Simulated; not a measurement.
## V_O (site 1) (−1) in a 64-atom cell of LiLaO2 (P2_1/c)

Aim: the structure, spin and electronic states of V_O (site 1) in LiLaO2 (P2_1/c) with charge −1. The model is a cell of 64 host atoms with 1 O taken out.

Main program and level: unnamed code; plane-wave PAW DFT, PBEsol; relaxation and single points of a defect supercell at fixed charge in a uniform background.

## Step 1: Set-up

The cell holds 63 atoms: 16 Li, 16 La and 31 O. Its edges and angles: a = 10.981 Å, b = 9.563 Å, c = 10.981 Å, α = 111.2°, β = 111.8°, γ = 111.1°. It derives from LiLaO2 (space group P2_1/c). Nearest the centre at fractional (0.417, 0.315, 0.529): Li1 at 1.91 Å, Li7 at 1.99 Å, La23 at 2.41 Å, La25 at 2.45 Å, La17 at 2.50 Å, Li12 at 2.87 Å, O40 at 3.02 Å, O42 at 3.11 Å. The cell carries charge −1.

The host's dielectric constants go in as inputs: (4.50, 4.58, 4.51) for the electrons alone, principal values (19.87, 20.07, 24.42) with the ions, from a response run on this crystal (DFPT, PBEsol) at that run's own cell.

The cell's shortest repeat is 9.6 Å.

The total moment is held at 1 μB.

## Step 2: Relaxing the atoms, PBEsol

Each atom starts 0.05 Å or so off its site in a random direction. Forces are taken at one point at (¼, ¼, ¼). The cell holds 1 electron more than the neutral one, with a uniform background that keeps it neutral on the whole. The electron count is odd, so at least one spin is unpaired; this run locks the moment at 1 μB.

Input file qm1_M1.relax/input.yaml:

```yaml
crystal:
  lattice:
    - [-7.10172383, 6.15869257, 5.67639954]
    - [4.55785073, -6.15869257, 5.72242795]
    - [7.10172383, 6.15869257, -5.67639954]
  atoms:
    - { symbol: Li, position: [0.33570452, 0.3238903, 0.34722589] }
    - { symbol: Li, position: [0.33570452, 0.8238903, 0.84722589] }
    - { symbol: Li, position: [0.83570452, 0.3238903, 0.84722589] }
    - { symbol: Li, position: [0.83570452, 0.8238903, 0.34722589] }
    - { symbol: Li, position: [0.02333559, 0.4261097, 0.26181421] }
    - { symbol: Li, position: [0.02333559, 0.9261097, 0.76181421] }
    - { symbol: Li, position: [0.52333559, 0.4261097, 0.76181421] }
    - { symbol: Li, position: [0.52333559, 0.9261097, 0.26181421] }
    - { symbol: Li, position: [0.16429548, 0.1761097, 0.65277411] }
    - { symbol: Li, position: [0.16429548, 0.6761097, 0.15277411] }
    - { symbol: Li, position: [0.66429548, 0.1761097, 0.15277411] }
    - { symbol: Li, position: [0.66429548, 0.6761097, 0.65277411] }
    - { symbol: Li, position: [0.47666441, 0.0738903, 0.73818579] }
    - { symbol: Li, position: [0.47666441, 0.5738903, 0.23818579] }
    - { symbol: Li, position: [0.97666441, 0.0738903, 0.23818579] }
    - { symbol: Li, position: [0.97666441, 0.5738903, 0.73818579] }
    - { symbol: La, position: [0.31346854, 0.49787746, 0.61403179] }
    - { symbol: La, position: [0.31346854, 0.99787746, 0.11403179] }
    - { symbol: La, position: [0.81346854, 0.49787746, 0.11403179] }
    - { symbol: La, position: [0.81346854, 0.99787746, 0.61403179] }
    - { symbol: La, position: [0.11615433, 0.25212254, 0.06559107] }
    - { symbol: La, position: [0.11615433, 0.75212254, 0.56559107] }
    - { symbol: La, position: [0.61615433, 0.25212254, 0.56559107] }
    - { symbol: La, position: [0.61615433, 0.75212254, 0.06559107] }
    - { symbol: La, position: [0.18653146, 0.00212254, 0.38596821] }
    - { symbol: La, position: [0.18653146, 0.50212254, 0.88596821] }
    - { symbol: La, position: [0.68653146, 0.00212254, 0.88596821] }
    - { symbol: La, position: [0.68653146, 0.50212254, 0.38596821] }
    - { symbol: La, position: [0.38384567, 0.24787746, 0.93440893] }
    - { symbol: La, position: [0.38384567, 0.74787746, 0.43440893] }
    - { symbol: La, position: [0.88384567, 0.24787746, 0.43440893] }
    - { symbol: La, position: [0.88384567, 0.74787746, 0.93440893] }
    - { symbol: O, position: [0.12729314, 0.05250471, 0.16469353] }
    - { symbol: O, position: [0.12729314, 0.55250471, 0.66469353] }
    - { symbol: O, position: [0.62729314, 0.05250471, 0.66469353] }
    - { symbol: O, position: [0.62729314, 0.55250471, 0.16469353] }
    - { symbol: O, position: [0.11218881, 0.19749529, 0.82478842] }
    - { symbol: O, position: [0.11218881, 0.69749529, 0.32478842] }
    - { symbol: O, position: [0.61218881, 0.19749529, 0.32478842] }
    - { symbol: O, position: [0.61218881, 0.69749529, 0.82478842] }
    - { symbol: O, position: [0.37270686, 0.44749529, 0.83530647] }
    - { symbol: O, position: [0.37270686, 0.94749529, 0.33530647] }
    - { symbol: O, position: [0.87270686, 0.44749529, 0.33530647] }
    - { symbol: O, position: [0.87270686, 0.94749529, 0.83530647] }
    - { symbol: O, position: [0.38781119, 0.30250471, 0.17521158] }
    - { symbol: O, position: [0.38781119, 0.80250471, 0.67521158] }
    - { symbol: O, position: [0.88781119, 0.30250471, 0.67521158] }
    - { symbol: O, position: [0.88781119, 0.80250471, 0.17521158] }
    - { symbol: O, position: [0.08328271, 0.18499896, 0.47130777] }
    - { symbol: O, position: [0.08328271, 0.68499896, 0.97130777] }
    - { symbol: O, position: [0.58328271, 0.18499896, 0.97130777] }
    - { symbol: O, position: [0.58328271, 0.68499896, 0.47130777] }
    - { symbol: O, position: [0.28630881, 0.06500104, 0.64828375] }
    - { symbol: O, position: [0.28630881, 0.56500104, 0.14828375] }
    - { symbol: O, position: [0.78630881, 0.06500104, 0.14828375] }
    - { symbol: O, position: [0.78630881, 0.56500104, 0.64828375] }
    - { symbol: O, position: [0.41671729, 0.31500104, 0.52869223] }
    - { symbol: O, position: [0.41671729, 0.81500104, 0.02869223] }
    - { symbol: O, position: [0.91671729, 0.31500104, 0.02869223] }
    - { symbol: O, position: [0.91671729, 0.81500104, 0.52869223] }
    - { symbol: O, position: [0.21369119, 0.43499896, 0.35171625] }
    - { symbol: O, position: [0.21369119, 0.93499896, 0.85171625] }
    - { symbol: O, position: [0.71369119, 0.43499896, 0.85171625] }
    - { symbol: O, position: [0.71369119, 0.93499896, 0.35171625] }
  supercell: [1, 1, 1]
  defects: [{ vacancy: 56 }]
total_charge: -1
basis:
  ecutwfc: 420
  xc_grid: 2
hamiltonian:
  xc: pbesol
kpoints:
  mp_grid: { grid: [1, 1, 1], shift: [0.25, 0.25, 0.25] }
magnetization:
  spin_polarized: true
  initial_magnetization: 1
  spin_locking: { lock_magnetization: hard }
scf:
  occupations: { method: fixed }
  max_iter: 100
output:
  forces: true
  charged_corrections:
    epsilon: [4.5, 4.58, 4.51]
    static_epsilon: [[20.94, 0.0, 1.74], [0.0, 19.87, 0.0], [1.74, 0.0, 23.55]]
relax:
  f_tol: 0.02
  max_steps: 80
  random_displacement: { amplitude: 0.05, seed: 8484 }
checkpoint:
  write: "../qm1_M1.relax.run"
  compress: false
  write_wavefunctions: true
  write_every: 100000
```

The run is started by

```
dft run input.yaml --threads 4 --pin off --max-ram 7536MiB --backend cpu --events-out ev --progress --plain --runs-dir out
```

Numbers of over 12 decimals in the logs are rounded to 6 here.

Log:

```text
[... repeated set-up lines and file paths are left out, and long positions are rounded to six places ...]
Engine: dft, aarch64-unknown-linux-gnu
Pseudopotentials: kind: paw
Pseudopotential: Li, paw, valence charge 3, recommended cutoff 420 eV (normal), Li.paw
Pseudopotential: La, paw, valence charge 11, recommended cutoff 420 eV (normal), La.paw
Pseudopotential: O, paw, valence charge 6, recommended cutoff 420 eV (normal), O.paw
Functional definition: PBEsol
  exchange = pbesol_x
  correlation = pbesol_c
Crystal: 63 atoms, lattice volume = 819.245 Å³
Basis set: ecut = 420 eV, 16015 PW (Γ), exchange–correlation on 150×128×150 points (8 copies of the dense FFT grid, shifted against one another)
Bands: 269, of which v1, the nominal top of the filled ones, is band 206 counted from 1 (205 counted from 0)
Symmetry: 1 space group operations
k-points: 1
Non-local potential: Li, projectors of the file, l = 0: 3, l = 1: 2, l = 2: 1
Non-local potential: La, projectors of the file, l = 0: 3, l = 1: 2, l = 2: 2, l = 3: 3
Non-local potential: O, projectors of the file, l = 0: 2, l = 1: 2, l = 2: 1
PAW form: soft (Blöchl's): semilocal exchange-correlation on the pseudo side does not see the compensation charge
PAW frozen core: La, regenerated for the run's functional, and the local potential with it (the file was generated under x = pbe(κ = 0.804, μ = 0.219515), c = pbe(β = 0.066725))
PAW frozen core: O, regenerated for the run's functional, and the local potential with it (the file was generated under x = pbe(κ = 0.804, μ = 0.219515), c = pbe(β = 0.066725))
PAW one-centre angular grid: Li, 110 points (default); XC on 64 Gauss nodes
PAW one-centre angular grid: La, 590 points (default); XC on 64 Gauss nodes
PAW one-centre angular grid: O, 110 points (default); XC on 64 Gauss nodes
Initial density: superposition of atomic densities (chi_scale 0.1, normalization cell, long waves kept (reshape's long-wave potential 0.23 eV rms))
Starting moments: Σ|m| = 1 μB on 63 of 63 sites
Initial wavefunctions: pseudopotential atomic-orbital guess
Functional: x = pbesol(κ = 0.804, μ = 0.123457), c = pbesol(β = 0.046)
SCF iter   1: F=—  HF=-119308.582792 eV  |F-HF|=—  |Δ(HF+E_count)|=         —  Δρ=3.94e-2 (↑3.94e-2 ↓3.69e-2)  dr2=5.64e1  dr2_m=1.22e-1  M=1.000 μB ∫|m|=1.039 μB  β_m=0.30  ethr=3.10e-3  ⟨swp⟩=4.0  Hψ=1782  notcnv=0  defer=114
preconditioner: auto → Resta (q_TF=auto, 2.432 Å⁻¹)  ε∞=6.0  [insulator: Δε(μ)=0.171 eV  Ē_g=10.845 eV  n_scr=198 (ndim 8)  ℏωp=24.2 eV  f_vac=0.000  ε∞_Penn≈6.0]
spin=Collinear: Resta preconditioning applied to the charge; magnetization (m = ρ↑ − ρ↓) channel mixes plain (no charge-response kernel on spin).
SCF iter   2: F=—  HF=-119300.298360 eV  |F-HF|=—  |Δ(HF+E_count)|=    8.28e0  Δρ=1.45e-2 (↑1.45e-2 ↓1.43e-2)  dr2=1.07e1  dr2_m=1.86e-2  M=1.000 μB ∫|m|=1.019 μB  β_m=0.36  ethr=3.10e-3  ⟨swp⟩=5.0  Hψ=837  notcnv=0  defer=116
SCF iter   3: F=—  HF=-119299.484961 eV  |F-HF|=—  |Δ(HF+E_count)|=   8.13e-1  Δρ=8.88e-3 (↑8.75e-3 ↓8.88e-3)  dr2=4.33e0  dr2_m=6.68e-3  M=1.000 μB ∫|m|=1.029 μB  β_m=0.64  ethr=2.59e-3  ⟨swp⟩=4.0  Hψ=874  notcnv=0  defer=121
SCF iter   4: F=—  HF=-119299.128468 eV  |F-HF|=—  |Δ(HF+E_count)|=   3.56e-1  Δρ=3.04e-3 (↑3.04e-3 ↓2.74e-3)  dr2=3.60e-1  dr2_m=3.07e-3  M=1.000 μB ∫|m|=1.100 μB  β_m=0.61  ethr=1.05e-3  ⟨swp⟩=6.0  Hψ=873  notcnv=0  defer=122
SCF iter   5: F=—  HF=-119299.095222 eV  |F-HF|=—  |Δ(HF+E_count)|=   3.32e-2  Δρ=1.27e-3 (↑1.27e-3 ↓1.15e-3)  dr2=7.75e-2  dr2_m=5.14e-4  M=1.000 μB ∫|m|=1.108 μB  β_m=0.78  ethr=8.76e-5  ⟨swp⟩=4.0  Hψ=767  notcnv=0  defer=123
SCF iter   6: F=—  HF=-119299.107661 eV  |F-HF|=—  |Δ(HF+E_count)|=   1.24e-2  Δρ=9.48e-4 (↑9.48e-4 ↓8.64e-4)  dr2=3.10e-2  dr2_m=1.89e-4  M=1.000 μB ∫|m|=1.125 μB  β_m=0.66  ethr=1.88e-5  ⟨swp⟩=5.5  Hψ=810  notcnv=0  defer=123
SCF iter   7: F=—  HF=-119299.103134 eV  |F-HF|=—  |Δ(HF+E_count)|=   4.53e-3  Δρ=2.42e-4 (↑2.42e-4 ↓2.17e-4)  dr2=2.64e-3  dr2_m=3.96e-5  M=1.000 μB ∫|m|=1.129 μB  β_m=0.83  ethr=7.54e-6  ⟨swp⟩=4.5  Hψ=693  notcnv=0  defer=123
SCF iter   8: F=—  HF=-119299.103536 eV  |F-HF|=—  |Δ(HF+E_count)|=   4.01e-4  Δρ=8.19e-5 (↑8.19e-5 ↓7.69e-5)  dr2=2.55e-4  dr2_m=1.58e-6  M=1.000 μB ∫|m|=1.132 μB  β_m=0.84  ethr=6.42e-7  ⟨swp⟩=4.0  Hψ=765  notcnv=0  defer=123
SCF iter   9: F=—  HF=-119299.103559 eV  |F-HF|=—  |Δ(HF+E_count)|=   2.31e-5  Δρ=5.82e-5 (↑5.72e-5 ↓5.82e-5)  dr2=1.03e-4  dr2_m=2.89e-7  M=1.000 μB ∫|m|=1.133 μB  β_m=0.77  ethr=6.20e-8  ⟨swp⟩=2.0  Hψ=830  notcnv=0  defer=123
SCF iter  10: F=—  HF=-119299.103548 eV  |F-HF|=—  |Δ(HF+E_count)|=   1.10e-5  Δρ=2.65e-5 (↑2.65e-5 ↓2.61e-5)  dr2=2.31e-5  dr2_m=1.30e-7  M=1.000 μB ∫|m|=1.133 μB  β_m=0.74  ethr=2.52e-8  ⟨swp⟩=2.0  Hψ=772  notcnv=0  defer=123
SCF iter  11: F=-119299.103546 eV  HF=-119299.103546 eV  |F-HF|=3.64e-8  |Δ(HF+E_count)|=   1.82e-6  Δρ=5.22e-6 (↑5.04e-6 ↓5.22e-6)  dr2=1.09e-6  dr2_m=2.89e-8  M=1.000 μB ∫|m|=1.133 μB  ethr=2.43e-9  ⟨swp⟩=5.5  Hψ=1444  notcnv=0
SCF 1 converged in 11 iterations: F = -119299.103546 eV  dr2 = 1.09e-6
  greatest PAW one-centre occupation: 1.000 electrons in one spin orbital (limit 2), on the Li atom at site 15 (counted from 0), in its partial waves of l = 0
relax step   1: F+E_penalty+E_count = -119299.10354579 eV  Δ(F+E_penalty+E_count) = +0.000e0 eV  max|allowed force component| = 1.191e0 eV/Å  Δτ_max = 0.0000 Å  (11 SCF iters, dr2 threshold 1.00e-5 eV, accepted)
[... the SCF cycles and remarks between the steps are left out from here to the last step ...]
relax step   2: F+E_penalty+E_count = -119299.03637941 eV  Δ(F+E_penalty+E_count) = +6.717e-2 eV  max|allowed force component| = 1.532e0 eV/Å  Δτ_max = 0.1964 Å  (8 SCF iters, dr2 threshold 8.86e-5 eV, rejected (line search))
relax step   3: F+E_penalty+E_count = -119299.70136448 eV  Δ(F+E_penalty+E_count) = -5.978e-1 eV  max|allowed force component| = 2.689e-1 eV/Å  Δτ_max = 0.0982 Å  (11 SCF iters, accepted)
relax step   4: F+E_penalty+E_count = -119299.76845178 eV  Δ(F+E_penalty+E_count) = -6.709e-2 eV  max|allowed force component| = 1.855e-1 eV/Å  Δτ_max = 0.1000 Å  (8 SCF iters, dr2 threshold 4.52e-6 eV, accepted)
relax step   5: F+E_penalty+E_count = -119299.78736415 eV  Δ(F+E_penalty+E_count) = -1.891e-2 eV  max|allowed force component| = 5.262e-2 eV/Å  Δτ_max = 0.0202 Å  (8 SCF iters, dr2 threshold 2.15e-6 eV, accepted)
relax step   6: F+E_penalty+E_count = -119299.78914340 eV  Δ(F+E_penalty+E_count) = -1.779e-3 eV  max|allowed force component| = 5.469e-2 eV/Å  Δτ_max = 0.0175 Å  (7 SCF iters, accepted)
SCF iter   1: F=—  HF=-119299.791778 eV  |F-HF|=—  |Δ(HF+E_count)|=         —  Δρ=2.78e-4 (↑2.78e-4 ↓2.78e-4)  dr2=2.76e-3  dr2_m=5.76e-6  M=1.000 μB ∫|m|=1.151 μB  β_m=0.30  ethr=3.85e-6  ⟨swp⟩=5.0  Hψ=1025  notcnv=0  defer=123
SCF iter   2: F=—  HF=-119299.791465 eV  |F-HF|=—  |Δ(HF+E_count)|=   3.13e-4  Δρ=1.75e-4 (↑1.73e-4 ↓1.75e-4)  dr2=1.03e-3  dr2_m=2.74e-6  M=1.000 μB ∫|m|=1.151 μB  β_m=0.50  ethr=6.72e-7  ⟨swp⟩=2.0  Hψ=557  notcnv=0  defer=123
SCF iter   3: F=—  HF=-119299.791301 eV  |F-HF|=—  |Δ(HF+E_count)|=   1.64e-4  Δρ=5.74e-5 (↑5.69e-5 ↓5.74e-5)  dr2=1.22e-4  dr2_m=4.04e-7  M=1.000 μB ∫|m|=1.151 μB  β_m=0.55  ethr=2.50e-7  ⟨swp⟩=3.0  Hψ=910  notcnv=0  defer=118
SCF iter   4: F=—  HF=-119299.791273 eV  |F-HF|=—  |Δ(HF+E_count)|=   2.80e-5  Δρ=1.61e-5 (↑1.61e-5 ↓1.59e-5)  dr2=1.23e-5  dr2_m=2.78e-8  M=1.000 μB ∫|m|=1.151 μB  β_m=0.71  ethr=2.96e-8  ⟨swp⟩=2.0  Hψ=718  notcnv=0  defer=112
SCF iter   5: F=—  HF=-119299.791335 eV  |F-HF|=—  |Δ(HF+E_count)|=   6.23e-5  Δρ=6.09e-6 (↑5.94e-6 ↓6.09e-6)  dr2=1.32e-6  dr2_m=3.41e-9  M=1.000 μB ∫|m|=1.150 μB  β_m=0.76  ethr=3.00e-9  ⟨swp⟩=2.0  Hψ=834  notcnv=0  defer=112
SCF iter   6: F=—  HF=-119299.791335 eV  |F-HF|=—  |Δ(HF+E_count)|=   1.86e-7  Δρ=4.32e-6 (↑4.32e-6 ↓4.27e-6)  dr2=5.28e-7  dr2_m=1.22e-9  M=1.000 μB ∫|m|=1.150 μB  β_m=0.67  ethr=3.21e-10  ⟨swp⟩=2.0  Hψ=827  notcnv=0  defer=112
iter 7 did not close the SCF: its close was put off for a magnetic moment that had not settled (scf_convergence_deferred on its scf_iter line)
SCF iter   7: F=-119299.791335 eV  HF=-119299.791335 eV  |F-HF|=7.48e-9  |Δ(HF+E_count)|=   4.21e-8  Δρ=1.26e-6 (↑1.22e-6 ↓1.26e-6)  dr2=4.27e-8  dr2_m=6.75e-10  M=1.000 μB ∫|m|=1.150 μB  β_m=0.77  ethr=2.43e-11  ⟨swp⟩=2.5  Hψ=1697  notcnv=0
SCF iter   8: F=-119299.791335 eV  HF=-119299.791335 eV  |F-HF|=8.44e-10  |Δ(HF+E_count)|=   2.03e-8  Δρ=2.91e-7 (↑2.91e-7 ↓2.72e-7)  dr2=3.13e-9  dr2_m=8.71e-11  M=1.000 μB ∫|m|=1.150 μB  ethr=1.04e-11  ⟨swp⟩=2.0  Hψ=1382  notcnv=0
SCF 7 converged in 8 iterations: F = -119299.791335 eV  dr2 = 3.13e-9
relax step   7: F+E_penalty+E_count = -119299.79133510 eV  Δ(F+E_penalty+E_count) = -2.192e-3 eV  max|allowed force component| = 1.975e-2 eV/Å  Δτ_max = 0.0129 Å  (8 SCF iters, accepted)
NSCF: frozen V_eff on 1 k-points
the band table was solved once a step of the walk had ended and its energy, with any forces and stress, was formed, with the checks that follow a solve (2789 applications of the Hamiltonian). They found nothing against the state; [...]
SCF converged after 8 iterations
Stability checked in part: among states of this total moment the steps that led to this state did not find it unstable. No probe was made; neither looks for a lower state of another moment (fixed_total_moment; see scf.lower_state_search)
Magnetization: 1.0000 μB (206.0000 up, 205.0000 down)
Absolute magnetization: 1.1588 μB (∫|ρ↑−ρ↓|, with the PAW one-centre terms)
Spin contamination: 0.0109 ħ² per cell (⟨S²⟩ above its minimum at these occupations)
Per-site moments (μB) at R_I (Å): [(0.00245566, 0.821011), (4.323978491104936e-5, 0.786244), (0.0012448, 0.786809), [... 60 left out ...]
Free energy (F): -119299.791335 eV
Harris-Foulkes:  -119299.791335 eV  (|F-HF|=8.44e-10)
Internal energy: -119299.791335 eV  (E = F + TS)
E sigma→0 (E₀):  -119299.791335 eV
Fermi energy:    12.026520 (↑ 12.026520, ↓ 11.557690) eV
--- Per-component energies (eV) ---
  E_band       = -1309.183555
  E_kinetic    = 8913.121365
  E_local      = -16210.054471  (includes V_loc(G=0)·N_el)
  E_nonlocal   = 2540.945201
  E_hartree    = 5668.813576
  E_xc         = -4695.108687
  E_vxc        = -5544.594254  (∫ρ·V_xc dr)
  E_paw        = -90306.144696  (= ΣΔE_a)
  E_vpaw       = -2346.303962  (= ΣTr[D̂ρ^β])
  E_aug_tail   = 0.075032  (compensation charges beyond the density's cutoff)
  E_ewald      = -25215.244732
  E_core_change = 3.806076  (= ΣΔE_core)
  E_smearing   = -0.000000  (= −TS)
  E_closure    = 0.000000  (closes the sum)
  E_deformation_potential = -20.501500  (in the stress; not in F)
  Σ components = -119299.791335   (vs F -119299.791335, Δ=0.00e0)
--- Forces (eV/Å), atoms counted from 1 ---
  atom   1  Li    -0.00958871     0.01227254     0.00205545
  atom   2  Li    -0.00322151    -0.00684984    -0.00290372
  [... 4 atoms left out ...]
  atom   7  Li     0.00626085    -0.00550521     0.00114198
  [... 4 atoms left out ...]
  atom  12  Li    -0.00242347    -0.00788054     0.00466886
  [... 4 atoms left out ...]
  atom  17  La    -0.01476798     0.01632435    -0.00114358
  [... 5 atoms left out ...]
  atom  23  La    -0.00357622    -0.00434933    -0.01034445
  [... 1 atom left out ...]
  atom  25  La    -0.00421435    -0.00068063    -0.00208191
  [... 7 atoms left out ...]
  atom  33  O      0.00338174     0.00415950     0.00351705
  [... 6 atoms left out ...]
  atom  40  O     -0.00220910     0.00370158     0.00319120
  [... 1 atom left out ...]
  atom  42  O      0.00693521    -0.01156504    -0.00206565
  [... 6 atoms left out ...]
  atom  49  O     -0.00342657     0.00075242     0.00435224
  [... 14 atoms left out ...]
  max |Σ_I F_I| component: 8.57e-6 eV/Å
--- Charged-cell corrections in eV (Makov–Payne, q = -1.000 e, ε = [[20.940, 0.000, 1.740], [0.000, 19.870, 0.000], [1.740, 0.000, 23.550]]) ---
  F (periodic)     = -119299.791335  (uncorrected; the corrections below are reported, never added to it)
  E_corr1          = +0.103348  (monopole, q²α_M/2ε̄L, of the cell on which ε is isotropic)
  F Makov-Payne    = -119299.687987  (F + E_corr1; no measured alignment; for a localised charge, not one spread in a band: unchecked)
  no potential alignment in this run, which stands beside a crystal: run the host's input off dft write-host-input, and read the two finished runs by dft place-levels (neither reads a slab, a wire or a sheet, whose cell leaves a vacuum)
--- Band table (eV) ---
  k-point 0 ↑: bands = ["-34.1560", "-34.1382", "-34.1023", "-34.0878", [... 261 left out ...] "13.9492", "13.9533", "13.9624", "13.9692"]
  k-point 0 ↓: bands = ["-34.1528", "-34.1381", "-34.1022", "-34.0891", [... 261 left out ...] "13.9584", "13.9634", "13.9718", "13.9812"]
--- Relaxed structure (7 steps of the walk, 6 accepted, 0 SCFs on fresh bases) ---
  F+E_penalty+E_count = -119299.79133510 eV   max|allowed force component| = 1.975e-2 eV/Å
  atoms:
    - { symbol: Li, position: [0.342557, 0.335080, 0.341459] }
    - { symbol: Li, position: [0.334701, 0.826445, 0.850840] }
    [... 4 atoms left out ...]
    - { symbol: Li, position: [0.527513, 0.430702, 0.774275] }
    [... 4 atoms left out ...]
    - { symbol: Li, position: [0.654103, 0.662086, 0.644575] }
    [... 4 atoms left out ...]
    - { symbol: La, position: [0.314207, 0.504587, 0.617702] }
    [... 5 atoms left out ...]
    - { symbol: La, position: [0.620245, 0.251366, 0.563874] }
    [... 1 atom left out ...]
    - { symbol: La, position: [0.186182, -0.000276, 0.384431] }
    [... 7 atoms left out ...]
    - { symbol: O, position: [0.121461, 0.050579, 0.160341] }
    [... 6 atoms left out ...]
    - { symbol: O, position: [0.608040, 0.692533, 0.821408] }
    [... 1 atom left out ...]
    - { symbol: O, position: [0.375651, 0.944686, 0.335519] }
    [... 6 atoms left out ...]
    - { symbol: O, position: [0.088939, 0.187872, 0.470282] }
    [... 14 atoms left out ...]
```

It took 2.5 min on 4 threads of Arm Neoverse V2, shared host; peak memory 2.7 GiB.

Step by step:

```csv
step,energy less that of the first step (eV),largest force component (eV/Å)
1,0.0000,1.1909
2,0.0672,1.5322
3,-0.5978,0.2689
4,-0.6649,0.1855
5,-0.6838,0.0526
6,-0.6856,0.0547
7,-0.6878,0.0198
```

Relaxation step 2 was tried and not accepted.

The atoms that moved most (Å, from the sites as typed, ahead of the random displacement, the mean shift of all atoms taken out):

```csv
atom,dx,dy,dz,length
Li1,-0.035,-0.064,0.136,0.154
Li7,0.084,0.072,-0.021,0.113
O39,-0.098,0.029,0.030,0.107
Li12,-0.046,-0.029,-0.092,0.106
O45,0.010,-0.100,0.006,0.100
La18,0.076,0.032,0.008,0.083
Li6,-0.011,0.015,-0.067,0.070
Li9,-0.001,-0.002,0.068,0.068
```

The largest force component ends at 0.0198 eV/Å, within the tolerance of 0.02 eV/Å. The energy fell by 0.69 eV, counted from the randomly displaced start.

The atoms nearest to the centre after the run:

```csv
atom,distance (Å)
Li1,2.021
Li7,2.100
La23,2.454
La25,2.465
La17,2.552
Li12,2.771
O40,2.983
O49,3.069
```

(Continued in part 2 of 2.)

[Logs are printed without paths, hosts, clocks, repeated set-up lines and the standing remarks that a program may print on its own settings, such as how far it seeks lower states.]

[Hosts, paths, dates, database ids (printed as entryN), source tags and the programs' standing remarks are cut or masked in the printed files.]

[A defect's name tells the site on which it was built; relaxed atoms can leave that site.]

[For some hosts the program warned that the k-mesh of the response run may be too coarse for force constants and the static dielectric constant; such warnings are not shown here.]
